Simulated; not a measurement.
# The substitutional impurity F_O in SiO2 (P3_121) at charge −1, part 2 of 2

One charge state (−1) of a substitutional impurity in SiO2 (P3_121), run in a cell of 72 host atoms with 1 O taken out and 1 F put in.

Plane-wave PAW DFT, r2SCAN; relaxation and single points of a defect supercell at fixed charge in a uniform background.

So far: The starting structure; Relaxing the atoms, r2SCAN.

## 2. Relaxing the atoms, r2SCAN (continued)

Level of this step: plane-wave PAW DFT, r2SCAN; relaxation of all atoms of a defect supercell at fixed charge in a uniform background; PAW set soft_1.

Relaxation path (22 of 23):

```
step  energy less that of the first step (eV)  largest force component (eV/Å)
   1                                   0.0000                          4.6042
   2                                  -2.2445                          2.8214
   3                                  -4.1866                          2.2083
   4                                  -5.0065                          3.2051
   5                                  -5.9290                          2.3114
   6                                  -6.6190                          1.3015
   7                                  -7.0843                          0.6773
   8                                  -7.4330                          0.5208
   9                                  -7.7130                          0.6864
  10                                  -8.0007                          1.0827
  11                                  -8.3586                          1.3343
  13                                  -8.8260                          0.5927
  14                                  -8.9748                          0.3496
  15                                  -9.0030                          0.3964
  16                                  -9.0173                          0.2984
  17                                  -9.0253                          0.1654
  18                                  -9.0294                          0.0304
  19                                  -9.0298                          0.0133
  20                                  -9.0303                          0.0193
  21                                  -9.0306                          0.0385
  22                                  -9.0308                          0.0210
  23                                  -9.0310                          0.0174
```

The atoms that moved most (Å, from the sites as typed, ahead of the random displacement, the mean shift of all atoms taken out):

```
atom      dx      dy      dz  length
 F14   0.494   0.443  -1.295   1.455
 O26   0.100   0.361  -0.410   0.555
Si30   0.219  -0.343  -0.093   0.418
 O34   0.237  -0.289  -0.118   0.392
 O60  -0.010   0.334   0.182   0.380
Si10   0.022   0.307   0.138   0.338
  O6   0.114   0.199   0.222   0.320
 O32  -0.017  -0.250   0.141   0.288
```

The largest force component ends at 0.0174 eV/Å, within the tolerance of 0.02 eV/Å. The energy fell by 9.03 eV, counted from the randomly displaced start.

Neighbours of F14 at the end:

```
atom  distance (Å)
Si10         1.715
  O9         2.370
  O4         2.484
 O26         2.510
Si56         2.601
Si30         2.666
 O58         2.680
 O27         2.831
```

Among the bonds that opened: F14–Si30 1.62 to 2.67 Å.

Among the atoms that came to bonding distance: Si30–Si10 2.43 Å (from 3.06).

## 3. Single point

The relaxed structure is kept and the sampling changed to a 2×2×2 shifted mesh. This run also reports how far each state near the gap is spread.

The sampling is now a 2×2×2 shifted mesh.

qm1.point/input.yaml reads:

```yaml
crystal:
  checkpoint: "../qm1.relax.run"
  host: checkpoint
total_charge: -1
basis:
  ecutwfc: 500
  xc_grid: 2
hamiltonian:
  xc: r2scan
  pseudopotentials: { kind: paw, paw: { folder: soft_1 } }
kpoints:
  mp_grid: { grid: [2, 2, 2], shift: [0.5, 0.5, 0.5] }
scf:
  occupations: { method: fermi_dirac, width: 0.01 }
  max_iter: 80
output:
  forces: true
  eigenvalues: true
  charged_corrections:
    epsilon: [2.49, 2.49, 2.52]
    static_epsilon: [4.64, 4.64, 4.86]
    defect_position: [0.293394, 0.427913, 0.558959]
  eigenstates: { localisation: true }
  populations: true
  band_densities: [{ bands: [v1, v1] }, { bands: [c1, c1] }]
  write_density: true
  write_potential: true
  volumetric_format: npy
  elf: true
checkpoint:
  read: "../qm1.relax.run"
  write: "../qm1.point.run"
  compress: false
  write_wavefunctions: false
  write_every: 100000
```

Command:

```console
dft run input.yaml --threads 4 --pin off --max-ram 15073MiB --backend cpu --events-out ev --progress --plain --runs-dir out
```

Numbers of over 12 decimals in the logs are rounded to 6 here.

The log of the run:

```text
[...]
crystal.checkpoint: the structure is that of <dir>, a `relax` run, at its step 23: its result, under r2scan at a charge of -1 e; 72 atoms read, 0 with a starting moment; crystal.structure_sha256 for this input is
[...]
Crystal: 72 atoms, lattice volume = 908.797 Å³
Basis set: ecut = 500 eV, 23025 PW (Γ), exchange–correlation on 144×144×160 points (8 copies of the dense FFT grid, shifted against one another)
Bands: 265, of which v1, the nominal top of the filled ones, is band 193 counted from 1 (192 counted from 0)
Symmetry: 1 space group operations
[...]
k-points: 4 of 8 (time reversal used)
[...]
Stability of the state it starts from, as read at its close in the unpolarized treatment: not read negative (Ritz values of 1 − χ₀K, real part plus size of imaginary part, from 0.94 to 1.5, by its mixing steps under no symmetry)
[...]
SCF iter   4: F=-42954.565465 eV  HF=-42954.565465 eV  |F-HF|=9.93e-9  |Δ(HF+E_count)|=   4.37e-8  Δρ=1.88e-6  dr2=2.74e-8  dr2_τ=1.35e-9  ethr=2.59e-11  ⟨swp⟩=14.5  Hψ=8345  notcnv=0
SCF 1 converged in 4 iterations: F = -42954.565465 eV  dr2 = 2.74e-8
[...]
SCF converged after 4 iterations
Free energy (F): -42954.565465 eV
[...]
Internal energy: -42954.565465 eV  (E = F + TS)
E sigma→0 (E₀):  -42954.565465 eV
Fermi energy:    6.484020 eV
[...]
--- Forces (eV/Å), atoms counted from 1 ---
  atom   1  Si    -0.00093200    -0.00344724     0.00252985
  atom   2  Si     0.00367056    -0.00241712     0.00299819
  [... 1 atom left out ...]
  atom   4  O     -0.00837520     0.00128200    -0.00266213
  [... 4 atoms left out ...]
  atom   9  O      0.00789047    -0.00662037    -0.00937818
  atom  10  Si    -0.00233592     0.01441120    -0.01069328
  [... 3 atoms left out ...]
  atom  14  F     -0.00263127    -0.01023193     0.00951046
  atom  15  O     -0.00626859     0.00587239    -0.00303224
  atom  16  O     -0.00928424     0.00765315    -0.00443378
  [... 11 atoms left out ...]
  atom  28  Si    -0.00851567    -0.00029407     0.00387315
  [... 1 atom left out ...]
  atom  30  Si     0.00244608    -0.00353396     0.00490265
  [... 3 atoms left out ...]
  atom  34  O      0.00357047    -0.00296495    -0.00765944
  atom  35  O      0.00519230     0.00314271    -0.00163795
  [... 37 atoms left out ...]
  max |Σ_I F_I| component: 1.46e-3 eV/Å
[...]
F Makov-Payne    = n/a  (the rows are of the electrons' constant alone; dft place-levels tells what screens the charge)
[...]
--- Band table (eV) ---
[...]
[... further k-points left out ...]
--- Löwdin populations: 72 sites ---
  site symbol       q [e]
     0     Si      2.2058
     1     Si      2.2173
  [... 1 atom left out ...]
     3      O      6.7935
  [... 4 atoms left out ...]
     8      O      6.7976
     9     Si      2.5504
  [... 3 atoms left out ...]
    13      F      7.5342
    14      O      6.7920
    15      O      6.8039
  [... 11 atoms left out ...]
    27     Si      2.2141
  [... 1 atom left out ...]
    29     Si      2.6783
  [... 3 atoms left out ...]
    33      O      6.7896
    34      O      6.7892
  [... 37 atoms left out ...]
  spilling = 0.013582 (of n_electrons = 386.000000)
--- Band densities, each state counted as filled ---
  window                                       electrons  max residual (eV)  cut levels
  bands: [v1, v1]                               2.000000             2.8e-9           0
  bands: [c1, c1]                               2.000000             1.9e-4           0
```

It took 1.9 min on 4 threads of Arm Neoverse V1, shared host; peak memory 5.4 GiB.

Under r2SCAN at a 2×2×2 shifted mesh the largest force component on this structure is 0.01 eV/Å.

States next to the filling edge at the first k-point, on the run's own zero (eigenstates.tsv). The participation number counts the atoms that a state is spread over, of 72; bands count from 0.

```
spin  band  energy (eV)  occupation  participation  largest share on  share
both   187        1.943        2.00           31.9               O33   0.07
both   188        1.985        2.00           23.3               O34   0.12
both   189        2.042        2.00           18.6               O27   0.12
both   190        2.376        2.00            5.5                O4   0.29
both   191        2.567        2.00            4.1                O9   0.40
both   192        3.910        2.00            6.2              Si30   0.28
both   193        9.391        0.00           58.3              Si30   0.04
both   194        9.790        0.00           14.6              Si10   0.17
both   195       10.116        0.00           52.7              Si30   0.04
both   196       10.188        0.00           55.1              Si30   0.04
both   197       10.443        0.00           50.7               O59   0.05
```

Under r2SCAN at the first k-point of a 2×2×2 shifted mesh, the highest filled state is spread over 6 of 72 atoms, and the lowest empty one, 5.48 eV above it, is spread over 58 of 72 atoms.

Löwdin populations of the atoms near the centre, and their excess over far atoms of the same element, which can also hold differences between inequivalent host sites (the log counts sites from 0):

```
atom  distance from the centre (Å)  electrons  excess
Si10                          1.31      2.550   0.345
Si30                          1.32      2.678   0.473
 F14                          1.46      7.534       -
 O34                          2.24      6.790  -0.007
  O4                          2.51      6.794  -0.003
 O35                          2.51      6.789  -0.007
 O16                          2.59      6.804   0.008
 O15                          2.68      6.792  -0.004
```

Smooth density of the highest filled band in the ac plane at fractional y = 0.428, through the centre, with atoms of O and F and Si within 0.45 Å of it.

Ten steps, logarithmic in the rise over the least value, from '0' (0.00 Å⁻³) to '9' (0.34 Å⁻³), each cell a mean:
```
0000000000000000000000000000
0000000000000000000000000000
0000000000000000000000000000
0010000000000000000000000000
1221000000000000000000000000
2332000000000000000000000001
1221211333110000000000000000
0001124676531000000000000000
0000257998653100000000000000
0001479998753100000000000000
0001467887542100000000000000
0000234444310000000000000000
0000011158730000000000000000
0000000035531000000000000000
0000000025642000000000000000
0000000013321000000000000000
0000000001100000000000000000
0000000000000000000000000000
0000000000000000000000000000
0000000000000000000000000000
0000000000000000000000000000
0000000000000000000000000000
0000000000000000000000000000
0000000000000000000000000000
```
Columns run along a (9.8 Å), rows up along c (10.8 Å). Atoms in or near the plane, at fractional coordinates: O at (0.28, 0.06), O at (0.09, 0.25), F at (0.37, 0.44), Si at (0.24, 0.66), O at (0.78, 0.06), O at (0.79, 0.57).

Smooth density of the lowest empty band in the ac plane at fractional y = 0.428, through the centre, with atoms of O and F and Si within 0.45 Å of it.

Ten steps, logarithmic in the rise over the least value, from '0' (0.02 × 1e-2 Å⁻³) to '9' (2.87 × 1e-2 Å⁻³), each cell a mean:
```
2334432112333334555432345432
2234443334433334555555555432
2334444444433334555555555433
3333333333333344445555555443
3222222222334432223455555443
2122023333344421441355555443
1011023455555422552356555443
2101233577766542222455544443
2224676577777654455433321333
3346788667777655555437962133
3345787645777654455348962133
2345666532455433444314531232
2234444212221112344432233332
2234432035420012345544444432
2333332123200123445544444433
3222222211112233344444444443
2101012222223321112344334443
1156502343333211452244444443
2156514444433312562356554443
3112134444344321222466554444
4334443211234444456543223444
4445533674134445566358841444
4444415886124445555279961344
3344322563133444554236633443
```
Columns run along a (9.8 Å), rows up along c (10.8 Å). Atoms in or near the plane, at fractional coordinates: O at (0.28, 0.06), O at (0.09, 0.25), F at (0.37, 0.44), Si at (0.24, 0.66), O at (0.78, 0.06), O at (0.79, 0.57).

ELF in the ac plane at fractional y = 0.428, through the centre, with atoms of O and F and Si within 0.45 Å of it. It is the smooth field of the valence electrons, not physical close to the nuclei.

Ten even steps from '0' (0.01) to '9' (0.97), each cell a mean:
```
5300025665201332000246641024
6410000110002332000001100146
3100000000001210000000000134
0011000022000000110000000000
1355410245310014664100110000
4788731245310057887311110000
5788851232100168888521100001
3566632244200036777312321000
0112225798730002332257776300
0000147999740000001487678510
0000146764310000001577478510
1000011224431010000368886200
4200000367752022100024542013
4200001477762012100000000023
1000000267751000000000000001
0134410013320001221000000000
2678751000000025664101221000
5887874100000268887411221001
5787884100000268888621110001
2567742221000146777312210000
0123225776410012332257764100
0000158778740000002687787300
0000268658740000002785487300
1000157888620000001688785101
```
Columns run along a (9.8 Å), rows up along c (10.8 Å). Atoms in or near the plane, at fractional coordinates: O at (0.28, 0.06), O at (0.09, 0.25), F at (0.37, 0.44), Si at (0.24, 0.66), O at (0.78, 0.06), O at (0.79, 0.57).

## 4. Outcome

| Item | Value |
| --- | --- |
| charge | −1 |
| total moment | none, the run has no spin polarisation |
| energy gained in the first finished relaxation of this state as set up | 9.03 eV, from the randomly displaced start |
| largest displacement from the ideal sites | 1.46 Å |
| neighbours of F14 | Si 1.72, O 2.37, O 2.48, O 2.51, Si 2.60, Si 2.67, O 2.68 Å |
| move of F14 off its site | 1.46 Å |
| highest filled state at the first k-point | spread over 6 of 72 atoms |
| lowest empty state at the first k-point | 5.48 eV above it, spread over 58 of 72 atoms |

**Reading.** At charge −1 the cell relaxes by 9.03 eV from its start (a figure that depends in part on that start) in its first finished relaxation; after the last one (r2SCAN) atoms stand up to 1.46 Å from the ideal sites; at the first k-point the highest filled state is spread over 6 of 72 atoms and the lowest empty one lies 5.48 eV above it. The energy fell by 9.031 eV from the randomly displaced start; against the sites as typed, F14 ends farthest off, by 1.46 Å, once the mean shift is taken out. F14 ends 1.46 Å from where it was put, so the defect's name tells the start alone. Atoms in the farther half of the cell moved by 0.11 Å (median): the host may distort by itself, the coarse k-points may move its atoms, or the cell is too small for the defect's strain, so these moves and energies may not be those of an isolated defect. Keep in mind: r2SCAN makes the gap too small and tends to spread out bound carriers.

[Logs are printed without paths, hosts, clocks, repeated set-up lines and the standing remarks that a program may print on its own settings, such as how far it seeks lower states.]

[Hosts, paths, dates, database ids (printed as entryN), source tags and the programs' standing remarks are cut or masked in the printed files.]

[A defect's name tells the site on which it was built; relaxed atoms can leave that site.]

[For some hosts the program warned that the k-mesh of the response run may be too coarse for force constants and the static dielectric constant; such warnings are not shown here.]
